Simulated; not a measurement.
## Charge state −1 of V_Cd in CdS (P6_3mc)

How does the lattice of CdS (P6_3mc) respond to V_Cd at charge −1, and which states lie at the filling edge? The model is a cell of 72 host atoms with 1 Cd taken out.

Program: an electronic-structure code. Level of theory: plane-wave PAW DFT, r2SCAN; relaxation and single points of a defect supercell at fixed charge in a uniform background. Results are calculated unless marked as measured.

### Step 1. The structure

The cell holds 71 atoms: 35 Cd and 36 S. Its edges and angles: a = 12.492 Å, b = 12.492 Å, c = 13.535 Å, α = 90.0°, β = 90.0°, γ = 120.0°. It derives from CdS (space group P6_3mc). Nearest the centre at fractional (0.444, 0.556, 0.500): S11 at 2.54 Å, S42 at 2.54 Å, S35 at 2.54 Å, S39 at 2.55 Å, Cd40 at 4.15 Å, Cd9 at 4.15 Å, Cd13 at 4.15 Å, Cd44 at 4.15 Å. The cell carries charge −1.

Structure file:

```xyz
71
Lattice="12.4917 0.0000 0.0000 -6.2458 10.8181 0.0000 0.0000 0.0000 13.5350" Properties=species:S:1:pos:R:3 pbc="T T T"
Cd    2.0819    1.2020    3.3845
Cd    0.0000    2.4040    0.0007
S     2.0819    1.2020    5.9344
S     0.0000    2.4040    2.5506
Cd    2.0819    1.2020   10.1520
Cd    0.0000    2.4040    6.7682
S     2.0819    1.2020   12.7019
S     0.0000    2.4040    9.3181
Cd    0.0000    4.8080    3.3845
Cd   -2.0819    6.0101    0.0007
S     0.0000    4.8080    5.9344
S    -2.0819    6.0101    2.5506
Cd    0.0000    4.8080   10.1520
Cd   -2.0819    6.0101    6.7682
S     0.0000    4.8080   12.7019
S    -2.0819    6.0101    9.3181
Cd   -2.0819    8.4141    3.3845
Cd   -4.1639    9.6161    0.0007
S    -2.0819    8.4141    5.9344
S    -4.1639    9.6161    2.5506
Cd   -2.0819    8.4141   10.1520
Cd   -4.1639    9.6161    6.7682
S    -2.0819    8.4141   12.7019
S    -4.1639    9.6161    9.3181
Cd    6.2458    1.2020    3.3845
Cd    4.1639    2.4040    0.0007
S     6.2458    1.2020    5.9344
S     4.1639    2.4040    2.5506
Cd    6.2458    1.2020   10.1520
Cd    4.1639    2.4040    6.7682
S     6.2458    1.2020   12.7019
S     4.1639    2.4040    9.3181
Cd    4.1639    4.8080    3.3845
Cd    2.0819    6.0101    0.0007
S     4.1639    4.8080    5.9344
S     2.0819    6.0101    2.5506
Cd    4.1639    4.8080   10.1520
S     4.1639    4.8080   12.7019
S     2.0819    6.0101    9.3181
Cd    2.0819    8.4141    3.3845
Cd    0.0000    9.6161    0.0007
S     2.0819    8.4141    5.9344
S     0.0000    9.6161    2.5506
Cd    2.0819    8.4141   10.1520
Cd    0.0000    9.6161    6.7682
S     2.0819    8.4141   12.7019
S     0.0000    9.6161    9.3181
Cd   10.4097    1.2020    3.3845
Cd    8.3278    2.4040    0.0007
S    10.4097    1.2020    5.9344
S     8.3278    2.4040    2.5506
Cd   10.4097    1.2020   10.1520
Cd    8.3278    2.4040    6.7682
S    10.4097    1.2020   12.7019
S     8.3278    2.4040    9.3181
Cd    8.3278    4.8080    3.3845
Cd    6.2458    6.0101    0.0007
S     8.3278    4.8080    5.9344
S     6.2458    6.0101    2.5506
Cd    8.3278    4.8080   10.1520
Cd    6.2458    6.0101    6.7682
S     8.3278    4.8080   12.7019
S     6.2458    6.0101    9.3181
Cd    6.2458    8.4141    3.3845
Cd    4.1639    9.6161    0.0007
S     6.2458    8.4141    5.9344
S     4.1639    9.6161    2.5506
Cd    6.2458    8.4141   10.1520
Cd    4.1639    9.6161    6.7682
S     6.2458    8.4141   12.7019
S     4.1639    9.6161    9.3181
```

Screening for the image-charge correction: ε∞ = (6.29, 6.29, 6.38), ε0 = (9.82, 9.82, 10.49), computed on the host (DFPT, PBEsol, on the r2SCAN cell), and a cell off the functional's own equilibrium shifts the ionic part.

The cell's shortest repeat is 12.5 Å.

Spin is on, and the cell's moment is fixed at 1 μB.

### Step 2. Geometry, r2SCAN

Random displacements of about 0.05 Å break the site symmetry at the start, so that the relaxation can reach a distorted minimum if there is one. Forces are taken at one point at (¼, ¼, ¼). The cell holds 1 electron more than the neutral one, with a uniform background that keeps it neutral on the whole. The electron count is odd, so at least one spin is unpaired; this run locks the moment at 1 μB.

Input file qm1_M1.relax/input.yaml:

```yaml
crystal:
  lattice:
    - [4.16389211, -3.0e-08, 0.0]
    - [-2.08194603, 3.60603636, 0.0]
    - [0.0, 0.0, 6.76750658]
  atoms:
    - { symbol: Cd, position: [0.66666667, 0.33333333, 0.50010523] }
    - { symbol: Cd, position: [0.33333333, 0.66666667, 0.00010523] }
    - { symbol: S, position: [0.66666667, 0.33333333, 0.87689477] }
    - { symbol: S, position: [0.33333333, 0.66666667, 0.37689477] }
  supercell: [3, 3, 2]
  defects: [{ vacancy: 37 }]
total_charge: -1
basis:
  ecutwfc: 500
  xc_grid: 2
hamiltonian:
  xc: r2scan
  pseudopotentials: { kind: paw, paw: { folder: soft_1 } }
kpoints:
  mp_grid: { grid: [1, 1, 1], shift: [0.25, 0.25, 0.25] }
magnetization:
  spin_polarized: true
  initial_magnetization: 1
  spin_locking: { lock_magnetization: hard }
scf:
  occupations: { method: fixed }
  max_iter: 80
output:
  forces: true
  charged_corrections: { epsilon: [6.29, 6.29, 6.38], static_epsilon: [9.82, 9.82, 10.49] }
relax:
  f_tol: 0.02
  max_steps: 80
  random_displacement: { amplitude: 0.05, seed: 6029 }
checkpoint:
  write: "../qm1_M1.relax.run"
  compress: false
  write_wavefunctions: true
  write_every: 100000
```

Command:

```sh
$ dft run input.yaml --threads 6 --pin off --max-ram 37683MiB --backend cuda --events-out ev --progress --plain --runs-dir out
```

Numbers of over 12 decimals in the logs are rounded to 6 here.

Log:

```text
[... repeated set-up lines and file paths are left out, and long positions are rounded to six places ...]
Warning: This run holds its total moment fixed (magnetization.spin_locking.lock_magnetization: hard) and mixes its density by anderson or broyden (scf.mixing.algorithm, typed or taken by auto). [...]
Engine: dft, x86_64-unknown-linux-gnu
Pseudopotentials: kind: paw
Pseudopotential: Cd, paw, valence charge 20, recommended cutoff 500 eV (meta_gga), soft_1/Cd.paw
Pseudopotential: S, paw, valence charge 6, recommended cutoff 500 eV (meta_gga), soft_1/S.paw
Functional definition: r2SCAN
  parameter k0 = 0.174
  parameter k1 = 0.065
  parameter a1 = 4.9479
  exchange = r2scan_x(k0 = k0, k1 = k1, a1 = a1)
  correlation = r2scan_c
device memory: the entry about to start is reckoned to put 13.5 GiB on a device that reports 39.4 GiB free
GPU FFT provider: cuFFT
GPU libraries: cuBLAS 13.8.2, cuFFT 12.4.0, cuSOLVER 12.3.4
Crystal: 71 atoms, lattice volume = 1829.072 Å³
Basis set: ecut = 500 eV, 46549 PW (Γ), exchange–correlation on 192×192×200 points (8 copies of the dense FFT grid, shifted against one another)
Bands: 551, of which v1, the nominal top of the filled ones, is band 459 counted from 1 (458 counted from 0)
Symmetry: 1 space group operations
k-points: 1
Non-local potential: Cd, projectors of the file, l = 0: 3, l = 1: 2, l = 2: 2, l = 3: 1
Non-local potential: S, projectors of the file, l = 0: 2, l = 1: 2, l = 2: 1
PAW form: soft (Blöchl's): semilocal exchange-correlation on the pseudo side does not see the compensation charge
PAW frozen core: Cd, regenerated for the run's functional (the file was generated under x = pbe(κ = 0.804, μ = 0.219515), c = pbe(β = 0.066725))
PAW frozen core: S, regenerated for the run's functional (the file was generated under x = pbe(κ = 0.804, μ = 0.219515), c = pbe(β = 0.066725))
PAW one-centre angular grid: Cd, 590 points (default); XC on 160 Gauss nodes
PAW one-centre angular grid: S, 302 points (default); XC on 160 Gauss nodes
Initial density: superposition of atomic densities (chi_scale 0.1, normalization cell, long waves kept (reshape's long-wave potential 0.18 eV rms))
Starting moments: Σ|m| = 1 μB on 71 of 71 sites
Initial wavefunctions: pseudopotential atomic-orbital guess
GPU buffer pool allocated for 921600 grid points (all kernels)
GPU transforms: local potential and band sums: pruned to the plane-wave sphere, on 96×96×100
Functional: x = r2scan, c = r2scan; τ floored in thin density (d = 2e-4 eV/Å³)
iter 1 solved again at ethr=1.30e-3 eV; its pass at ethr=3.10e-3 eV (dr2=1.19e1 eV) is discarded
SCF iter   1: F=—  HF=-322044.094062 eV  |F-HF|=—  |Δ(HF+E_count)|=         —  Δρ=1.46e-2 (↑1.42e-2 ↓1.46e-2)  dr2=1.19e1  dr2_τ=1.59e-1  dr2_m=5.33e-2  M=1.000 μB ∫|m|=1.068 μB  β_m=1.20  ethr=1.30e-3  ⟨swp⟩=1.0  Hψ=4386  notcnv=0  defer=176
preconditioner: auto → Resta (q_TF=auto, 2.432 Å⁻¹)  ε∞=4.3  [insulator: Δε(μ)=0.110 eV  Ē_g=12.083 eV  n_scr=442 (ndim 8)  ℏωp=21.9 eV  f_vac=0.086  ε∞_Penn≈4.3]
spin=Collinear: Resta preconditioning applied to the charge; magnetization (m = ρ↑ − ρ↓) channel mixes plain (no charge-response kernel on spin).
SCF iter   2: F=—  HF=-322044.491720 eV  |F-HF|=—  |Δ(HF+E_count)|=   3.98e-1  Δρ=1.02e-2 (↑1.02e-2 ↓1.02e-2)  dr2=6.04e0  dr2_τ=9.66e-2  dr2_m=1.87e-3  M=1.000 μB ∫|m|=1.186 μB  β_m=1.20  ethr=1.30e-3  ⟨swp⟩=2.0  Hψ=1503  notcnv=0  defer=180  κ⁻¹=1.0e0(r=1)
SCF iter   3: F=—  HF=-322045.071577 eV  |F-HF|=—  |Δ(HF+E_count)|=   5.80e-1  Δρ=4.24e-3 (↑4.09e-3 ↓4.24e-3)  dr2=1.02e0  dr2_τ=8.89e-3  dr2_m=1.30e-2  M=1.000 μB ∫|m|=1.254 μB  β_m=1.20  ethr=6.59e-4  ⟨swp⟩=3.5  Hψ=1824  notcnv=0  defer=181  κ⁻¹=9.1e-2(r=2)
SCF iter   4: F=—  HF=-322045.257743 eV  |F-HF|=—  |Δ(HF+E_count)|=   1.86e-1  Δρ=3.38e-3 (↑2.16e-3 ↓3.38e-3)  dr2=8.06e-1  dr2_τ=3.59e-3  dr2_m=2.34e-2  M=1.000 μB ∫|m|=1.220 μB  β_m=1.20  ethr=1.12e-4  ⟨swp⟩=2.0  Hψ=1652  notcnv=0  defer=181  κ⁻¹=5.2e-2(r=3)
SCF iter   5: F=—  HF=-322045.266586 eV  |F-HF|=—  |Δ(HF+E_count)|=   8.84e-3  Δρ=3.18e-3 (↑2.02e-3 ↓3.18e-3)  dr2=7.90e-1  dr2_τ=2.93e-3  dr2_m=1.88e-2  M=1.000 μB ∫|m|=1.216 μB  β_m=1.20  ethr=8.79e-5  ⟨swp⟩=2.0  Hψ=1212  notcnv=0  defer=179  κ⁻¹=8.4e-3(r=4)
SCF iter   6: F=—  HF=-322045.270094 eV  |F-HF|=—  |Δ(HF+E_count)|=   3.51e-3  Δρ=2.70e-3 (↑1.84e-3 ↓2.70e-3)  dr2=5.84e-1  dr2_τ=1.98e-3  dr2_m=1.04e-2  M=1.000 μB ∫|m|=1.200 μB  β_m=1.20  ethr=8.62e-5  ⟨swp⟩=2.0  Hψ=1497  notcnv=0  defer=177  κ⁻¹=1.2e-3(r=5)
SCF iter   7: F=—  HF=-322045.260277 eV  |F-HF|=—  |Δ(HF+E_count)|=   9.82e-3  Δρ=2.45e-3 (↑1.51e-3 ↓2.45e-3)  dr2=4.37e-1  dr2_τ=2.44e-3  dr2_m=1.75e-2  M=1.000 μB ∫|m|=1.203 μB  β_m=1.20  ethr=6.36e-5  ⟨swp⟩=2.0  Hψ=1651  notcnv=0  defer=181  κ⁻¹=1.0e-3(r=6)
SCF iter   8: F=—  HF=-322045.374454 eV  |F-HF|=—  |Δ(HF+E_count)|=   1.14e-1  Δρ=4.66e-3 (↑6.02e-4 ↓4.66e-3)  dr2=1.33e0  dr2_τ=8.28e-3  dr2_m=9.18e-2  M=1.000 μB ∫|m|=1.241 μB  β_m=1.20  ethr=4.76e-5  ⟨swp⟩=3.0  Hψ=1520  notcnv=0  defer=181  κ⁻¹=8.5e-4(r=7)
SCF iter   9: F=—  HF=-322045.359967 eV  |F-HF|=—  |Δ(HF+E_count)|=   1.45e-2  Δρ=3.76e-3 (↑4.81e-4 ↓3.76e-3)  dr2=8.76e-1  dr2_τ=5.22e-3  dr2_m=5.86e-2  M=1.000 μB ∫|m|=1.216 μB  β_m=1.20  ethr=4.76e-5  ⟨swp⟩=2.0  Hψ=1652  notcnv=0  defer=181  κ⁻¹=4.2e-4(r=8)
SCF iter  10: F=—  HF=-322045.341972 eV  |F-HF|=—  |Δ(HF+E_count)|=   1.80e-2  Δρ=2.83e-3 (↑4.84e-4 ↓2.83e-3)  dr2=5.00e-1  dr2_τ=2.95e-3  dr2_m=3.27e-2  M=1.000 μB ∫|m|=1.196 μB  β_m=1.20  ethr=4.76e-5  ⟨swp⟩=2.0  Hψ=1499  notcnv=0  defer=180  κ⁻¹=2.7e-4(r=8)
SCF iter  11: F=—  HF=-322045.330367 eV  |F-HF|=—  |Δ(HF+E_count)|=   1.16e-2  Δρ=2.06e-3 (↑4.41e-4 ↓2.06e-3)  dr2=2.67e-1  dr2_τ=1.54e-3  dr2_m=1.71e-2  M=1.000 μB ∫|m|=1.185 μB  β_m=1.20  ethr=4.76e-5  ⟨swp⟩=2.0  Hψ=1502  notcnv=0  defer=180  κ⁻¹=3.7e-4(r=8)
SCF iter  12: F=—  HF=-322045.300169 eV  |F-HF|=—  |Δ(HF+E_count)|=   3.02e-2  Δρ=1.44e-3 (↑2.86e-4 ↓1.44e-3)  dr2=1.29e-1  dr2_τ=7.14e-4  dr2_m=8.56e-3  M=1.000 μB ∫|m|=1.188 μB  β_m=1.20  ethr=2.91e-5  ⟨swp⟩=2.0  Hψ=1652  notcnv=0  defer=181  κ⁻¹=2.8e-4(r=8)
SCF iter  13: F=—  HF=-322045.307353 eV  |F-HF|=—  |Δ(HF+E_count)|=   7.18e-3  Δρ=4.95e-4 (↑2.04e-4 ↓4.95e-4)  dr2=1.51e-2  dr2_τ=9.68e-5  dr2_m=8.90e-4  M=1.000 μB ∫|m|=1.179 μB  β_m=1.20  ethr=1.41e-5  ⟨swp⟩=2.0  Hψ=1500  notcnv=0  defer=181  κ⁻¹=3.0e-4(r=8)
SCF iter  14: F=—  HF=-322045.295040 eV  |F-HF|=—  |Δ(HF+E_count)|=   1.23e-2  Δρ=1.17e-4 (↑8.67e-5 ↓1.17e-4)  dr2=8.96e-4  dr2_τ=6.02e-6  dr2_m=2.79e-5  M=1.000 μB ∫|m|=1.181 μB  β_m=1.20  ethr=1.64e-6  ⟨swp⟩=2.0  Hψ=1650  notcnv=0  defer=181  κ⁻¹=6.0e-5(r=8)
[...]
SCF iter  11: F=—  HF=-322046.056820 eV  |F-HF|=—  |Δ(HF+E_count)|=   2.07e-7  Δρ=3.67e-6 (↑3.36e-6 ↓3.67e-6)  dr2=7.58e-7  dr2_τ=9.28e-9  dr2_m=2.61e-8  M=1.000 μB ∫|m|=1.184 μB  β_m=1.20  ethr=5.31e-10  ⟨swp⟩=2.0  Hψ=1500  notcnv=0  defer=176  κ⁻¹=2.9e-6(r=8)
SCF iter  12: F=—  HF=-322046.056821 eV  |F-HF|=—  |Δ(HF+E_count)|=   2.36e-7  Δρ=2.43e-6 (↑2.43e-6 ↓2.43e-6)  dr2=2.21e-7  dr2_τ=4.58e-9  dr2_m=5.21e-9  M=1.000 μB ∫|m|=1.184 μB  β_m=1.20  ethr=8.26e-11  ⟨swp⟩=2.5  Hψ=1505  notcnv=0  defer=176  κ⁻¹=2.7e-6(r=8)
SCF iter  13: F=—  HF=-322046.056821 eV  |F-HF|=—  |Δ(HF+E_count)|=   1.09e-7  Δρ=2.57e-6 (↑1.33e-6 ↓2.57e-6)  dr2=3.47e-7  dr2_τ=2.60e-9  dr2_m=1.94e-8  M=1.000 μB ∫|m|=1.184 μB  β_m=1.20  ethr=1.09e-11  ⟨swp⟩=4.0  Hψ=3238  notcnv=0  κ⁻¹=5.4e-6(r=8)
SCF iter  14: F=—  HF=-322046.056821 eV  |F-HF|=—  |Δ(HF+E_count)|=   3.44e-8  Δρ=1.20e-6 (↑4.71e-7 ↓1.20e-6)  dr2=8.69e-8  dr2_τ=5.99e-10  dr2_m=5.56e-9  M=1.000 μB ∫|m|=1.184 μB  β_m=1.20  ethr=1.09e-11  ⟨swp⟩=2.0  Hψ=3085  notcnv=0  κ⁻¹=1.1e-6(r=8)
SCF iter  15: F=—  HF=-322046.056821 eV  |F-HF|=—  |Δ(HF+E_count)|=   5.01e-9  Δρ=6.38e-7 (↑2.54e-7 ↓6.38e-7)  dr2=2.61e-8  dr2_τ=1.60e-10  dr2_m=1.54e-9  M=1.000 μB ∫|m|=1.184 μB  β_m=1.20  ethr=9.48e-12  ⟨swp⟩=3.0  Hψ=2559  notcnv=0  κ⁻¹=4.0e-6(r=8)
SCF iter  16: F=-322046.056821 eV  HF=-322046.056821 eV  |F-HF|=9.72e-9  |Δ(HF+E_count)|=   3.43e-9  Δρ=4.80e-7 (↑1.61e-7 ↓4.80e-7)  dr2=1.34e-8  dr2_τ=9.62e-11  dr2_m=8.85e-10  M=1.000 μB ∫|m|=1.184 μB  ethr=2.84e-12  ⟨swp⟩=3.0  Hψ=2601  notcnv=0
SCF 6 converged in 16 iterations: F = -322046.056821 eV  dr2 = 1.34e-8
relax step   6: F+E_penalty+E_count = -322046.05682064 eV  Δ(F+E_penalty+E_count) = -6.449e-4 eV  max|allowed force component| = 7.590e-3 eV/Å  Δτ_max = 0.0189 Å  (16 SCF iters, accepted)
NSCF: frozen V_eff on 1 k-points
the band table was solved once a step of the walk had ended and its energy, with any forces and stress, was formed, with the checks that follow a solve (5526 applications of the Hamiltonian). They found nothing against the state; [...]
iter 1 solved again at ethr=1.48e-12 eV; its pass at ethr=3.10e-3 eV (dr2=1.36e-8 eV) is discarded
SCF iter   1: F=—  HF=-322046.056821 eV  |F-HF|=—  |Δ(HF+E_count)|=         —  Δρ=4.79e-7 (↑1.61e-7 ↓4.79e-7)  dr2=1.34e-8  dr2_τ=9.64e-11  dr2_m=8.77e-10  M=1.000 μB ∫|m|=1.184 μB  β_m=1.20  ethr=1.48e-12  ⟨swp⟩=2.0  Hψ=3977  notcnv=0
SCF iter   2: F=-322046.056821 eV  HF=-322046.056821 eV  |F-HF|=2.22e-8  |Δ(HF+E_count)|=  2.33e-10  Δρ=5.60e-7 (↑1.87e-7 ↓5.60e-7)  dr2=2.87e-8  dr2_τ=5.76e-11  dr2_m=7.13e-10  M=1.000 μB ∫|m|=1.184 μB  ethr=1.47e-12  ⟨swp⟩=3.0  Hψ=2321  notcnv=0
SCF 7 converged in 2 iterations: F = -322046.056821 eV  dr2 = 2.87e-8
NSCF: frozen V_eff on 1 k-points
the band table was solved once a step of the walk had ended and its energy, with any forces and stress, was formed, with the checks that follow a solve (3932 applications of the Hamiltonian). They found nothing against the state; [...]
SCF converged after 2 iterations
Stability not checked: this state was not tested for a lower state beside it, because the mixer in use, unlike msr1, does not test its closes by its own steps (another_mixer; see scf.mixing.algorithm and scf.lower_state_search)
Magnetization: 1.0000 μB (459.0000 up, 458.0000 down)
Absolute magnetization: 1.1857 μB (∫|ρ↑−ρ↓|, with the PAW one-centre terms)
Spin contamination: 0.0038 ħ² per cell (⟨S²⟩ above its minimum at these occupations)
Per-site moments (μB) at R_I (Å): [(0.000154666, 1.051760), (0.000152262, 1.046404), (0.00472646, 1.047878), [... 68 left out ...]
Free energy (F): -322046.056821 eV
Harris-Foulkes:  -322046.056821 eV  (|F-HF|=2.22e-8)
Internal energy: -322046.056821 eV  (E = F + TS)
E sigma→0 (E₀):  -322046.056821 eV
Fermi energy:    6.080188 (↑ 6.002009, ↓ 6.080188) eV
--- Per-component energies (eV) ---
  E_band       = -19139.477112
  E_kinetic    = 19203.144923
  E_local      = -145354.400752  (includes V_loc(G=0)·N_el)
  E_nonlocal   = 5490.585786
  E_hartree    = 66139.394487
  E_xc         = -8220.120799
  E_vxc        = -10783.886499  (∫ρ·V_xc dr)
  E_paw        = -166480.621166  (= ΣΔE_a)
  E_vpaw       = -20646.505738  (= ΣTr[D̂ρ^β])
  E_aug_tail   = 0.000363  (compensation charges beyond the density's cutoff)
  E_vtau       = 672.797041  (kinetic-family band-sum trace: ∫τ·v_τ [+ j·A + Jᵃ·Aᵃ] dr)
  E_ewald      = -92800.321294
  E_core_change = -23.718368  (= ΣΔE_core)
  E_smearing   = -0.000000  (= −TS)
  E_closure    = 0.000000  (closes the sum)
  E_deformation_potential = -12.259135  (in the stress; not in F)
  Σ components = -322046.056821   (vs F -322046.056821, Δ=0.00e0)
--- Forces (eV/Å), atoms counted from 1 ---
  atom   1  Cd     0.00241077     0.00239526    -0.00091990
  atom   2  Cd     0.00049307    -0.00019644    -0.00175541
  [... 6 atoms left out ...]
  atom   9  Cd    -0.00624143    -0.00554080     0.00098218
  [... 1 atom left out ...]
  atom  11  S      0.00007645     0.00117675    -0.00233415
  [... 1 atom left out ...]
  atom  13  Cd     0.00430377    -0.00098155    -0.00209710
  [... 19 atoms left out ...]
  atom  33  Cd    -0.00657424     0.00325546    -0.00413463
  [... 1 atom left out ...]
  atom  35  S      0.00453644    -0.00063475    -0.00109344
  [... 1 atom left out ...]
  atom  37  Cd    -0.00683323     0.00527777     0.00064592
  [... 1 atom left out ...]
  atom  39  S      0.00497575    -0.00551900     0.00579267
  atom  40  Cd     0.00039699     0.00613955     0.00181414
  [... 1 atom left out ...]
  atom  42  S     -0.00013037     0.00033818    -0.00365157
  [... 1 atom left out ...]
  atom  44  Cd     0.00063470     0.00113680    -0.00211796
  [... 27 atoms left out ...]
  max |Σ_I F_I| component: 2.68e-2 eV/Å
--- Charged-cell corrections in eV (Makov–Payne, q = -1.000 e, ε = [9.820, 9.820, 10.490]) ---
  F (periodic)     = -322046.056821  (uncorrected; the corrections below are reported, never added to it)
  E_corr1          = +0.166944  (monopole, q²α_M/2ε̄L, of the cell on which ε is isotropic)
  F Makov-Payne    = -322045.889876  (F + E_corr1; no measured alignment; for a localised charge, not one spread in a band: unchecked)
  no potential alignment in this run, which stands beside a crystal: run the host's input off dft write-host-input, and read the two finished runs by dft place-levels (neither reads a slab, a wire or a sheet, whose cell leaves a vacuum)
--- Band table (eV) ---
  k-point 0 ↑: bands = ["-98.0559", "-98.0539", "-98.0495", "-98.0473", [... 543 left out ...] "13.5329", "13.5507", "13.5632", "13.6077"]
  k-point 0 ↓: bands = ["-98.0540", "-98.0537", "-98.0479", "-98.0472", [... 543 left out ...] "13.5393", "13.5564", "13.5711", "13.6150"]
--- Relaxed structure (6 steps of the walk, 6 accepted, 0 SCFs on fresh bases) ---
  F+E_penalty+E_count = -322046.05682064 eV   max|allowed force component| = 7.590e-3 eV/Å
  atoms:
    - { symbol: Cd, position: [0.222005, 0.110958, 0.250204] }
    - { symbol: Cd, position: [0.111058, 0.224066, -0.000794] }
    [... 6 atoms left out ...]
    - { symbol: Cd, position: [0.224784, 0.444845, 0.256277] }
    [... 1 atom left out ...]
    - { symbol: S, position: [0.231343, 0.449418, 0.440401] }
    [... 1 atom left out ...]
    - { symbol: Cd, position: [0.233346, 0.449535, 0.744821] }
    [... 19 atoms left out ...]
    - { symbol: Cd, position: [0.554636, 0.444762, 0.252565] }
    [... 1 atom left out ...]
    - { symbol: S, position: [0.554401, 0.444664, 0.437853] }
    [... 1 atom left out ...]
    - { symbol: Cd, position: [0.550603, 0.449476, 0.745314] }
    [... 1 atom left out ...]
    - { symbol: S, position: [0.444935, 0.555861, 0.674301] }
    - { symbol: Cd, position: [0.554743, 0.774399, 0.255660] }
    [... 1 atom left out ...]
    - { symbol: S, position: [0.551239, 0.770401, 0.440155] }
    [... 1 atom left out ...]
    - { symbol: Cd, position: [0.550789, 0.766935, 0.745445] }
    [... 27 atoms left out ...]
```

Wall time 44 s (1 × NVIDIA H100 80GB HBM3 with 6 threads of AMD EPYC 7R13 (Zen 3), shared host); peak memory 4.7 GiB.

The steps of the relaxation:

| step | energy less that of the first step (eV) | largest force component (eV/Å) |
| --- | --- | --- |
| 1 | 0.0000 | 0.7282 |
| 2 | -0.6769 | 0.1632 |
| 3 | -0.7370 | 0.0624 |
| 4 | -0.7430 | 0.0271 |
| 5 | -0.7446 | 0.0153 |
| 6 | -0.7453 | 0.0076 |

The atoms that moved most (Å, from the sites as typed, ahead of the random displacement, the mean shift of all atoms taken out):

| atom | dx | dy | dz | length |
| --- | --- | --- | --- | --- |
| S39 | 0.007 | 0.004 | -0.182 | 0.183 |
| Cd13 | 0.109 | 0.056 | -0.062 | 0.138 |
| Cd44 | 0.010 | -0.117 | -0.053 | 0.129 |
| Cd37 | -0.091 | 0.055 | -0.055 | 0.120 |
| S11 | 0.085 | 0.054 | 0.035 | 0.107 |
| Cd9 | 0.032 | 0.005 | 0.093 | 0.099 |
| Cd6 | -0.010 | 0.095 | -0.022 | 0.098 |
| Cd40 | 0.013 | -0.036 | 0.085 | 0.093 |

The largest force component ends at 0.0076 eV/Å, within the tolerance of 0.02 eV/Å. The energy fell by 0.75 eV, counted from the randomly displaced start.

Neighbours of the ideal centre at the end:

| atom | distance (Å) |
| --- | --- |
| S39 | 2.358 |
| S11 | 2.443 |
| S42 | 2.462 |
| S35 | 2.533 |
| Cd13 | 4.024 |
| Cd44 | 4.032 |
| Cd37 | 4.036 |
| Cd9 | 4.066 |
| Cd40 | 4.068 |
| Cd14 | 4.087 |
| Cd6 | 4.089 |
| Cd45 | 4.091 |
| Cd69 | 4.096 |
| Cd61 | 4.106 |
| Cd30 | 4.109 |
| Cd33 | 4.115 |

(Continued in part 2 of 2.)

[Logs are printed without paths, hosts, clocks, repeated set-up lines and the standing remarks that a program may print on its own settings, such as how far it seeks lower states.]

[Hosts, paths, dates, database ids (printed as entryN), source tags and the programs' standing remarks are cut or masked in the printed files.]

[A defect's name tells the site on which it was built; relaxed atoms can leave that site.]

[For some hosts the program warned that the k-mesh of the response run may be too coarse for force constants and the static dielectric constant; such warnings are not shown here.]
